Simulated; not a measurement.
# λ, α²F and ρ(T) of NaBi (P4/mmm), part 2 of 4

Aim: how strongly do electrons couple to phonons in NaBi (P4/mmm), and what resistivity does that give?

DFT PBEsol, scalar-relativistic, plane waves, PAW; PAW set soft_1.

So far. Step 3 (Relaxing cell and atoms): The largest force is now zero by symmetry and the largest stress component 0.025 GPa. Step 4 (Tight relaxation): The largest force is now zero by symmetry and the largest stress component 0.0040 GPa, small enough for phonons. The relaxed cell has a = 3.382, c = 4.841 Å (conventional setting).

### 5. Coupling and resistivity: q 2×2×2, k 6×6×4, scattering 12×12×8

Phonons, couplings and the Boltzmann equation in one run.

Input file input.yaml:

```yaml
crystal:
  lattice:
    - [3.3817326443, 0.0, 0.0]
    - [0.0, 3.3817326443, 0.0]
    - [0.0, 0.0, 4.8411484311]
  atoms:
    - { symbol: Na, position: [0.5, 0.5, 0.5] }
    - { symbol: Bi, position: [0.0, 0.0, 0.0] }
kpoints:
  mp_grid: { grid: [6, 6, 4] }
hamiltonian:
  xc: pbesol
  pseudopotentials: { kind: paw, paw: { folder: soft_1 }, xc_functional: pbe }
scf:
  occupations: { method: methfessel_paxton, width: 0.2 }
output:
  eigenvalues: true
phonons:
  method: dfpt
  qmesh: [2, 2, 2]
  temperatures: { t_max: 1000, t_step: 50 }
  qpath:
    path:
      - [[0.0, 0.0, 0.0], [0.0, 0.5, 0.0], [0.5, 0.5, 0.0], [0.0, 0.0, 0.0], [0.0, 0.0, 0.5], [0.0, 0.5, 0.5], [0.5, 0.5, 0.5], [0.0, 0.0, 0.5]]
      - [[0.0, 0.5, 0.0], [0.0, 0.5, 0.5]]
    npoints: 6
  electrical_resistivity:
    mesh: [12, 12, 8]
    temperatures: [20.0, 50.0, 80.0, 100.0, 150.0, 200.0, 273.0, 300.0, 400.0, 500.0, 600.0, 800.0]
  superconductivity: { mesh: [12, 12, 8] }
```

Started as:

```sh
dft run input.yaml --threads 16 --pin off --max-ram 92160MiB --backend cuda --events-out ev --progress --plain --runs-dir out --max-vram 78GiB
```

Numbers of over 12 decimals in the logs are rounded to 6 here.

Log:

```text
[...]
Crystal: 2 atoms, lattice volume = 55.364 Å³
Basis set: ecut = 420 eV, 1065 PW (Γ), exchange–correlation on 48×48×72 points (8 copies of the dense FFT grid, shifted against one another)
Bands: 16, of which v1, the nominal top of the filled ones, is band 12 counted from 1 (11 counted from 0)
Symmetry: 16 space group operations
k-points: 30 of 144
[...]
SCF iter   1: F=—  HF=-13721.664420 eV  |F-HF|=—  |Δ(HF+E_count)|=         —  Δρ=4.44e-2  dr2=1.60e0  ethr=3.10e-3  ⟨swp⟩=5.0  Hψ=2578  notcnv=0
[...]
SCF iter   2: F=—  HF=-13720.973444 eV  |F-HF|=—  |Δ(HF+E_count)|=   6.91e-1  S|Δr|=    0.00e0  Δρ=8.90e-3  dr2=4.14e-2  ethr=3.10e-3  ⟨swp⟩=2.9  Hψ=1259  notcnv=0
[...]
SCF iter   9: F=-13720.971027 eV  HF=-13720.971027 eV  |F-HF|=1.82e-12  |Δ(HF+E_count)|=  2.73e-11  S|Δr|=    0.00e0  Δρ=3.14e-8  dr2=3.10e-13  ethr=1.00e-12  ⟨swp⟩=6.1  Hψ=2392  notcnv=0
SCF 1 converged in 9 iterations: F = -13720.971027 eV  dr2 = 3.10e-13
[...]
SCF iter   1: F=—  HF=-13720.970925 eV  |F-HF|=—  |Δ(HF+E_count)|=         —  Δρ=3.63e-7  dr2=3.92e-11  ethr=7.99e-8  ⟨swp⟩=3.4  Hψ=3904  notcnv=0
eigensolver tolerance schedule: the retry pair's looser diagonalisation over-reported the residual by 489415.09 of it (diagonalisation noise at an unbounded share of the residual, at the tolerance the schedule requests for it); recorded, not acted on — ethr = c·dr2/N_el stays at c = 1.0e-1
[...]
SCF iter   2: F=—  HF=-13720.971027 eV  |F-HF|=—  |Δ(HF+E_count)|=   1.01e-4  S|Δr|=    0.00e0  Δρ=2.80e-7  dr2=3.09e-11  ethr=1.00e-12  ⟨swp⟩=3.9  Hψ=1051  notcnv=0
SCF iter   3: F=-13720.971027 eV  HF=-13720.971027 eV  |F-HF|=5.46e-12  |Δ(HF+E_count)|=  1.46e-11  S|Δr|=    0.00e0  Δρ=1.56e-7  dr2=8.12e-12  ethr=1.00e-12  ⟨swp⟩=2.8  Hψ=1598  notcnv=0
SCF 2 converged in 3 iterations: F = -13720.971027 eV  dr2 = 8.12e-12
phonons: the bands overlap, so this run is a metal and interpolates without the dipole-dipole term. If the crystal is really an insulator or semiconductor, its LO-TO splitting is missing
[...]
NSCF: frozen V_eff on 30 k-points, pencils in batches of 32, up to order 64
[...]
NSCF: frozen V_eff on 30 k-points
[...]
SCF 3 converged in 9 iterations: F = -13720.971027 eV  dr2 = 3.10e-13
[...]
SCF converged after 9 iterations
[...]
Hall coefficient in a weak field at 50 K (a third of the trace): 1.647e-10 m³/C (how far it moves between the two finest meshes is not known); by each state's relaxation time: 1.005e-10 m³/C; by a constant relaxation time: 3.510e-11 m³/C
  mean free path at 80 K (of a tensor a third of its trace): 25.2 nm by what each carries, 23.7 by the Fermi surface alone
[...]
the resistivity times a path that all electrons share, by the Fermi surface of the deck's mesh alone (a third of the trace): 1.809e-15 Ω·m²
  not converged in the mesh (λ; λ_tr; the resistivity at 20 K by 30.16 %; the resistivity at 50 K by 27.84 %; the resistivity at 80 K by 27.75 %; the resistivity at 100 K by 27.74 %; the resistivity at 150 K by 27.61 %; the resistivity at 200 K by 27.39 %; the resistivity at 273 K by 27.12 %; the resistivity at 300 K by 27.06 %; the resistivity at 400 K by 27.05 %; the resistivity at 500 K by 27.30 %; the resistivity [...]
  vibrations of 8 cells: unjudged by the run; compare a larger repeat
  the changes of the potential over all sites missed a rigid shift's by 0.00 % (the site terms' by 0.00 %)
  between the force constants' wavevectors the phonons are obtained by Fourier interpolation alone: along a vector of fewer than three repeats the shortest translation of the supercell is 6.763 Å, and under 8.454 Å the phonon self-energy is left out by default: enlarge phonons.supercell (under dfpt, phonons.qmesh)
--- Superconductivity: potentials and phonons of a 2×2×2 supercell ---
           mesh         λ    ħω_log (meV)  μ* declared at (meV)
        12×12×8    0.6975           5.619                6.588
          6×6×4    0.7242           5.491                6.317
  λ by the species' shares of the modes' patterns: Na 0.0473, Bi 0.6502
  with the Fermi level up to 21.6 meV (the hardest mode) off, states and modes as they are: density of states 0.3424 to 0.3558 /eV of one spin and cell, λ 0.6954 to 0.7042
  transition temperature on the deck's mesh (K), isotropic and anisotropic, restricted to the Fermi surface (FSR) and over the full bandwidth (FBW), and the last with the density of states resolved in a narrower window:
        μ*   McMillan   Allen–Dynes      iso. FSR      iso. FBW    aniso. FSR    aniso. FBW  narrow window
      0.08      2.629         2.736         2.619         2.618         3.140         3.139          3.140
      0.10      2.248         2.331         2.198         2.197         2.739         2.739          2.739
      0.12      1.889         1.953         1.813         1.814         2.372         2.373          2.372
      0.13      1.720         1.775         1.635         1.636         2.201         2.203          2.201
      0.14      1.557         1.605         1.467         1.469         2.038         2.041          2.039
      0.16      1.253         1.289         1.161         1.165         1.740         1.744          1.740
      0.20      0.741         0.759         0.672         0.677         1.244         1.251          1.246
  isotope coefficients −∂ln Tc/∂ln M under μ* = 0.13, the force constants as they are, of the isotropic transitions restricted to the Fermi surface and over the full bandwidth: Na -0.002 and -0.002, Bi 0.412 and 0.412
  gaps at the Fermi level over the full bandwidth under μ* = 0.1, 0.685 K: 0.183 to 0.614 meV
[...]
not converged in the mesh (λ, the transition temperature): between neighbouring meshes, the two finest first, λ moves by 3.83 % and the anisotropic transition temperature over the full bandwidth at μ* = 0.13 by 25.53 %; converged means that the two finest part by at most 2.00 % and 5.00 %
  vibrations of 8 cells: unjudged by the run; compare a larger repeat
[...]
```

Run time: 10 s. Hardware: 1 × NVIDIA GB200 with 16 threads of Arm Neoverse V2, shared host; peak memory 1.4 GiB; 66 s of CPU time.

Numbers from this step:

- zero point energy: 0.03360 eV/cell
- share of imaginary modes in the plain interpolation between solved wavevectors: 0
- highest frequency, solved or plainly interpolated: 174.4 cm⁻¹
- Debye temperature (second moment): 193 K
- resistivity at 300 K: 32.19 μΩ cm, mean of the axes
- coupling constant λ: 0.6975
- density of states at the Fermi level: 0.3459 states/eV a spin and cell
- log mean phonon energy ħω_log: 5.619 meV
- transport coupling constant λ_tr: 1.015, 1.015, 0.5842 (xx, yy, zz)
- Drude plasma energy: 7.961, 7.961, 3.353 eV (xx, yy, zz)
- resistivity times mean free path: 10.62, 10.62, 33.01 × 10⁻¹⁶ Ω m² (xx, yy, zz)
- second-moment phonon energy ħω₂: 6.588 meV
- coupling λ by branch: 0.203, 0.186, 0.275, 0.00717, 0.0134, 0.0124 (branches by rank of frequency)

Eliashberg function α²F against phonon energy; read off at these points:

```csv
phonon energy (meV),α²F,α²F tr
0.5,0,0
1.0,2.4e-4,1.4e-4
1.5,0.00179,9.3e-4
2.0,0.00611,0.00307
2.5,0.0112,0.00596
3.0,0.0192,0.0120
3.5,0.0328,0.0250
4.0,0.117,0.110
4.5,0.270,0.251
5.0,0.476,0.505
5.5,1.34,1.87
6.0,0.720,1.11
6.5,0.490,0.676
7.0,0.138,0.209
7.5,0.00158,0.00303
8.0,0,0
8.5,0,0
9.0,0,0
9.5,0,0
10.0,0,0
10.5,6.6e-5,6.6e-5
11.0,0.00166,0.00160
11.5,0.00435,0.00409
12.0,0.00714,0.00674
12.5,0.0129,0.00970
13.0,0.0150,0.00874
13.5,0.0123,0.00828
14.0,0.0143,0.00921
14.5,0.0182,0.0111
15.0,0.0186,0.0106
15.5,0.0161,0.00983
16.0,0.0169,0.0102
16.5,0.0190,0.0112
17.0,0.0202,0.0120
17.5,0.0210,0.0122
18.0,0.0364,0.0264
18.5,0.0577,0.0504
19.0,0.0783,0.0698
19.5,0.0876,0.0677
20.0,0.0440,0.0315
20.5,0.0332,0.0196
21.0,0.0395,0.0209
21.5,0.00759,0.00311
```

By its own test the run is not converged in the mesh. λ = 0.698 and 32.2 μΩ cm at 300 K. The run's own test puts 27 % between its two finest meshes on the component of the resistivity at 300 K that moves most, so it is not converged.

### 6. Coupling and resistivity: q 3×3×2, k 9×9×6, scattering 12×12×8

The next rung changes the q mesh, which sets the reach of the force constants and couplings; the k mesh of the density and its response; the phonon self-energy between the q points, now taken in.

Edit input.yaml of step 5 so:

```diff
@@ -9,3 +9,3 @@
 kpoints:
-  mp_grid: { grid: [6, 6, 4] }
+  mp_grid: { grid: [9, 9, 6] }
 hamiltonian:
@@ -19,3 +19,3 @@
   method: dfpt
-  qmesh: [2, 2, 2]
+  qmesh: [3, 3, 2]
   temperatures: { t_max: 1000, t_step: 50 }
```

Log:

```text
[...]
Crystal: 2 atoms, lattice volume = 55.364 Å³
Basis set: ecut = 420 eV, 1065 PW (Γ), exchange–correlation on 48×48×72 points (8 copies of the dense FFT grid, shifted against one another)
Bands: 16, of which v1, the nominal top of the filled ones, is band 12 counted from 1 (11 counted from 0)
Symmetry: 16 space group operations
k-points: 60 of 486
[...]
SCF iter   1: F=—  HF=-13721.620577 eV  |F-HF|=—  |Δ(HF+E_count)|=         —  Δρ=4.38e-2  dr2=1.48e0  ethr=3.10e-3  ⟨swp⟩=5.0  Hψ=4929  notcnv=0
[...]
SCF iter   2: F=—  HF=-13721.202777 eV  |F-HF|=—  |Δ(HF+E_count)|=   4.18e-1  S|Δr|=    0.00e0  Δρ=2.02e-2  dr2=5.35e-1  ethr=3.10e-3  ⟨swp⟩=2.3  Hψ=2268  notcnv=0
[...]
SCF iter  12: F=-13720.986813 eV  HF=-13720.986813 eV  |F-HF|=3.64e-12  |Δ(HF+E_count)|=  9.09e-12  S|Δr|=    0.00e0  Δρ=6.09e-8  dr2=1.77e-12  ethr=1.00e-12  ⟨swp⟩=5.1  Hψ=3879  notcnv=0
SCF 1 converged in 12 iterations: F = -13720.986813 eV  dr2 = 1.77e-12
[...]
SCF iter   3: F=-13720.986813 eV  HF=-13720.986813 eV  |F-HF|=9.09e-12  |Δ(HF+E_count)|=  9.09e-12  S|Δr|=    0.00e0  Δρ=1.51e-7  dr2=7.63e-12  ethr=1.00e-12  ⟨swp⟩=3.4  Hψ=3287  notcnv=0
SCF 2 converged in 3 iterations: F = -13720.986813 eV  dr2 = 7.63e-12
[...]
SCF 3 converged in 12 iterations: F = -13720.986813 eV  dr2 = 1.77e-12
[...]
SCF converged after 12 iterations
[...]
vibrations of 18 cells: unjudged by the run; compare a larger repeat
[...]
at the force constants' own smearing the fine mesh and the k-points of their solves give squared frequencies that differ by 16.2 % of the larger at the most, at (0, 0.3333, -0.5)
--- Superconductivity: potentials and phonons of a 3×3×2 supercell ---
           mesh         λ    ħω_log (meV)  μ* declared at (meV)
        12×12×8    0.6148           5.405                6.877
          6×6×4    0.5228           6.194                7.384
  λ by the species' shares of the modes' patterns: Na 0.0479, Bi 0.5669
[...]
0.08      1.871         1.937         1.795         1.795         3.162         3.167          3.167
      0.10      1.542         1.592         1.442         1.443         2.880         2.883          2.884
      0.12      1.242         1.278         1.133         1.133         2.628         2.631          2.631
      0.13      1.103         1.134         0.994         0.995         2.513         2.516          2.516
      0.14      0.972         0.998         0.866         0.867         2.405         2.408          2.408
      0.16      0.735         0.753         0.642         0.643         2.208         2.210          2.210
      0.20      0.366         0.374         0.315         0.316         1.883         1.885          1.885
[...]
vibrations of 18 cells: unjudged by the run; compare a larger repeat
[...]
```

The job ended after 16 s (1 × NVIDIA GB200 with 16 threads; peak memory 2.3 GiB).

This step gave:

```
zero point energy                                 : 0.03599 eV/cell
highest frequency, solved or plainly interpolated : 172.4 cm⁻¹
Debye temperature (second moment)                 : 200 K
resistivity at 300 K                              : 23.51 μΩ cm, mean of the axes
coupling constant λ                               : 0.6148
density of states at the Fermi level              : 0.3323 states/eV a spin and cell
log mean phonon energy ħω_log                     : 5.405 meV
transport coupling constant λ_tr                  : 1.124, 1.124, 0.3936 (xx, yy, zz)
Drude plasma energy                               : 7.934, 7.934, 3.361 eV (xx, yy, zz)
resistivity times mean free path                  : 10.78, 10.78, 34.12 × 10⁻¹⁶ Ω m² (xx, yy, zz)
second-moment phonon energy ħω₂                   : 6.877 meV
coupling λ by branch                              : 0.349, 0.133, 0.103, 0.00635, 0.0123, 0.0119 (branches by rank of frequency)
```

Solved on the 3×3×2 mesh alone; all other wavevectors are interpolated. Phonon branches along the path, in cm⁻¹:

```
    point  branch 1  branch 2  branch 3  branch 4  branch 5  branch 6
        Γ         0         0         0       105       105       164
  halfway        26        36        53        97       142       156
        X        41        59        72        88       146       172
  halfway        62        65        72       134       144       169
        M        71        77        77       142       166       166
  halfway        43        51        69       137       138       151
        Γ         0         0         0       105       105       164
  halfway        22        22        40       101       101       158
        Z        32        32        60        97        97       152
  halfway        39        44        56        93       139       154
        R        45        52        56        89       156       170
  halfway        61        66        66       131       150       166
        A        67        82        82       142       162       162
  halfway        52        56        58       134       137       152
        Z        32        32        60        97        97       152
jump to X        41        59        72        88       146       172
  halfway        43        58        62        88       151       171
        R        45        52        56        89       156       170
```

The phonon branches as a text plot (rows in cm⁻¹):

```
    169 |     *********                   ******             ****
    162 |***         * **     *****             *****
    154 |   **           ** **     ************        ****** ***
    147 |     *******    ***                   **  ****      *
    140 |   *       *****  *            *        **    *
    133 |          *                           *       *
    126 |  *
    119 |                   **         *                **
    111 | *       *           *               *
    104 |***                   ****   *                   *
     97 |   *   **                 *****    **             **
     90 |    ***                        ****                 ****
     83 |                                        **
     75 |          ********                     *  **
     68 |     ***********  *                   * ******      *
     61 |    * *****     **          **       ***    ***   ****
     54 |   * *   *        ***     **  ********        ****    **
     47 |    *  **         *            ******          **     **
     40 |  ** **                  *    ***              ***  **
     32 |    *              ***     ***                   ***
     25 |  **               **   ***
     18 | **                  *  *
     11 | *                   *
      4 |*                     **
         Γ     X      M         Γ    Z     R      A        Z|X  R
```

The Eliashberg function α²F has structure finer than the step of the table below, so its rows give means over 0.5 meV, whole bins alone (the curve runs from 0.083 to 21.1 meV). Peaks (meV: height): α²F 5.04: 0.422, 6.20: 0.509, 19.10: 0.130; α²F tr 5.04: 0.719, 6.20: 0.733, 19.10: 0.136.

The Eliashberg function α²F by phonon energy; means over each step:

| phonon energy (meV) | α²F | α²F tr |
| --- | --- | --- |
| 0.5 | 6.0e-7 | 0 |
| 1.0 | 1.2e-4 | 7.1e-5 |
| 1.5 | 6.9e-4 | 4.3e-4 |
| 2.0 | 0.00285 | 0.00313 |
| 2.5 | 0.0136 | 0.0210 |
| 3.0 | 0.0381 | 0.0634 |
| 3.5 | 0.0901 | 0.154 |
| 4.0 | 0.147 | 0.253 |
| 4.5 | 0.233 | 0.403 |
| 5.0 | 0.383 | 0.653 |
| 5.5 | 0.352 | 0.554 |
| 6.0 | 0.444 | 0.660 |
| 6.5 | 0.476 | 0.635 |
| 7.0 | 0.423 | 0.524 |
| 7.5 | 0.366 | 0.417 |
| 8.0 | 0.248 | 0.285 |
| 8.5 | 0.143 | 0.164 |
| 9.0 | 0.0511 | 0.0535 |
| 9.5 | 9.1e-5 | 8.2e-5 |
| 10.0 | 0 | 0 |
| 10.5 | 0 | 0 |
| 11.0 | 3.7e-4 | 3.6e-4 |
| 11.5 | 0.00239 | 0.00226 |
| 12.0 | 0.00520 | 0.00507 |
| 12.5 | 0.00823 | 0.00744 |
| 13.0 | 0.0136 | 0.00899 |
| 13.5 | 0.0123 | 0.00760 |
| 14.0 | 0.0122 | 0.00794 |
| 14.5 | 0.0149 | 0.00927 |
| 15.0 | 0.0163 | 0.00966 |
| 15.5 | 0.0139 | 0.00850 |
| 16.0 | 0.0143 | 0.00875 |
| 16.5 | 0.0164 | 0.0103 |
| 17.0 | 0.0197 | 0.0122 |
| 17.5 | 0.0278 | 0.0186 |
| 18.0 | 0.0443 | 0.0366 |
| 18.5 | 0.0565 | 0.0550 |
| 19.0 | 0.0948 | 0.0934 |
| 19.5 | 0.0662 | 0.0490 |
| 20.0 | 0.0362 | 0.0236 |
| 20.5 | 0.0334 | 0.0208 |

Resistivity, by row:

```
T (K)  ρ_xx (μΩ cm)    ρ_yy    ρ_zz  ρ by Ziman's lowest order, mean  ρ by relaxation times, mean  within 2 % of the coarser mesh
   20        0.2848  0.2848  0.6948                           0.8341                       0.3979                              no
   50         1.995   1.995   5.227                            3.952                        2.718                              no
   80         3.642   3.642   9.773                            7.018                         5.06                              no
  100         4.696   4.696    12.7                            9.013                        6.572                              no
  150         7.267   7.267   19.85                            13.92                        10.26                              no
  200         9.798   9.798   26.89                            18.77                        13.89                              no
  273         13.46   13.46   37.11                            25.84                        19.15                              no
  300         14.81   14.81   40.89                            28.45                        21.09                              no
  400          19.8    19.8   54.93                            38.15                        28.28                              no
  500         24.76   24.76   69.04                            47.88                        35.49                              no
  600         29.69   29.69   83.22                            57.63                        42.71                              no
  800         39.52   39.52   111.7                            77.21                        57.17                              no
```

Some points of the scattering mesh along the symmetry lines, up to three branches each (those of largest λ), at most 39 rows; the frequencies are those of the scattering step, which can differ from the solved and plainly interpolated ones; single rows converge slowly. Mode couplings:

```csv
q1,q2,q3,branch,ħω (meV),λ_q,half width (meV)
0,0.4167,0,1,4.86,0.0669,0.00165
0,0.4167,0,2,6.4,0.209,0.00893
0,0.4167,0,3,7.41,0.191,0.0109
0.3333,0.5,0,1,3.78,1.85,0.0276
0.3333,0.5,0,2,8.2,0.0963,0.00675
0.3333,0.5,0,3,8.47,0.0882,0.00661
0.25,0.25,0,1,6.31,0.0662,0.00275
0.25,0.25,0,3,8.62,0.0474,0.00367
0.25,0.25,0,4,16.95,0.0313,0.00939
0,0,0.25,1,2.71,0.0338,2.59e-4
0,0,0.25,3,5.12,0.119,0.00326
0,0,0.25,6,19.57,0.0641,0.0256
0,0.25,0.5,1,5.17,0.0359,0.001
0,0.25,0.5,2,6.48,0.131,0.00574
0,0.25,0.5,3,6.51,0.134,0.00592
0.1667,0.5,0.5,1,3.76,1.78,0.0263
0.1667,0.5,0.5,2,6.93,0.134,0.0067
0.1667,0.5,0.5,3,7.1,0.0833,0.00438
0.4167,0.4167,0.5,1,5.92,0.606,0.0222
0.4167,0.4167,0.5,2,7.77,0.182,0.0115
0.4167,0.4167,0.5,3,7.93,0.281,0.0184
0,0,0.5,1,4.04,0.017,2.90e-4
0,0,0.5,3,7.22,0.0917,0.00498
0,0,0.5,6,18.79,0.129,0.0476
0,0.5,0.5,1,4.63,1.46,0.0326
0,0.5,0.5,2,5.55,0.03,9.67e-4
0,0.5,0.5,3,6.52,0.166,0.00738
```

(Part 2 of 4 ends here.)

[Logs are printed without paths, hosts, clocks, repeated set-up lines and the standing remarks that a program may print on its own settings, such as how far it seeks lower states.]

[Hosts, paths, dates, database ids (printed as entryN), source tags and the programs' standing remarks are cut or masked in the printed files.]
